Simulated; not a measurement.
Entries from a set of simulations; values are calculated unless marked as measured.

### Amorphous polyethylene (as short chains C12H26), from a frame at 300 K (76 atoms): geometry optimisation

The cell holds 76 atoms: 24 C and 52 H. Cell: a = 8.832 Å, b = 8.305 Å, c = 8.904 Å, α = 91.8°, β = 94.4°, γ = 91.0°. 2 polyethylene chains of 5 units placed at random, at 0.807 g/cm^3; overlaps pushed apart, then 20 ps at 800 K with MMFF94 bonds, angles, torsions, charges and radii (Halgren, J. Comput. Chem. 17, 490 (1996)) in harmonic and 12-6 forms; charges of ions scaled by 0.8. Snapshot after 30 ps at 300 K and fixed volume.; then relaxed.

```yaml
method: Kohn-Sham DFT, r2SCAN+D4, PAW (set soft_2), plane waves
program: unnamed code
settings_of_one_run: cutoff 500 eV, 1×1×1 k-mesh, fixed occupations
cost: 3 runs, 5.3 min in all on 4 threads of Arm Neoverse V2, shared host (the runs of this entry)
notes: One k-point samples the zone, so gaps and level spacings can miss the band edges. The program’s warnings: xc potential rough in thin density. Between filled and empty levels lie 6.96 eV (at Γ alone); a semilocal functional tends to put such gaps too low. In a disordered cell it changes from sample to sample, and tail or defect levels can set it.
energy_change_in_the_relaxation: -44.6 meV/atom
r_m_s_displacement: 0.685 Å
largest_displacement: 1.416 Å
free_energy_per_atom: -90.5870 eV/atom
pressure: -0.00123 GPa
r_m_s_force_component: 0.00351 eV/Å
spacing_of_highest_filled_and_lowest_empty_level: 6.959 eV
wall_time_of_the_3_dft_runs: 5.3 min
```

Relaxation lowers the energy by 44.6 meV/atom and moves atoms by 0.69 Å r.m.s.; the r.m.s. force component goes from 0.88 to 0.0035 eV/Å, the pressure goes from 1.1 to -0.0012 GPa, and the gap from 5.96 to 6.96 eV. Displacements are taken in the final cell, so they leave out its strain. By the final cutoffs no bond was broken or made. The cell shrank by 7.2 % in volume.

[Logs are printed without paths, hosts, clocks, repeated set-up lines and the standing remarks that a program may print on its own settings, such as how far it seeks lower states.]

[Hosts, paths, dates, database ids (printed as entryN), source tags and the programs' standing remarks are cut or masked in the printed files.]

[The MMFF94 radii named for the starting cell were scaled by 0.96; in molecules described by MMFF94, hydrogen bound to N, O or S took a small fixed 12-6 site in their place.]
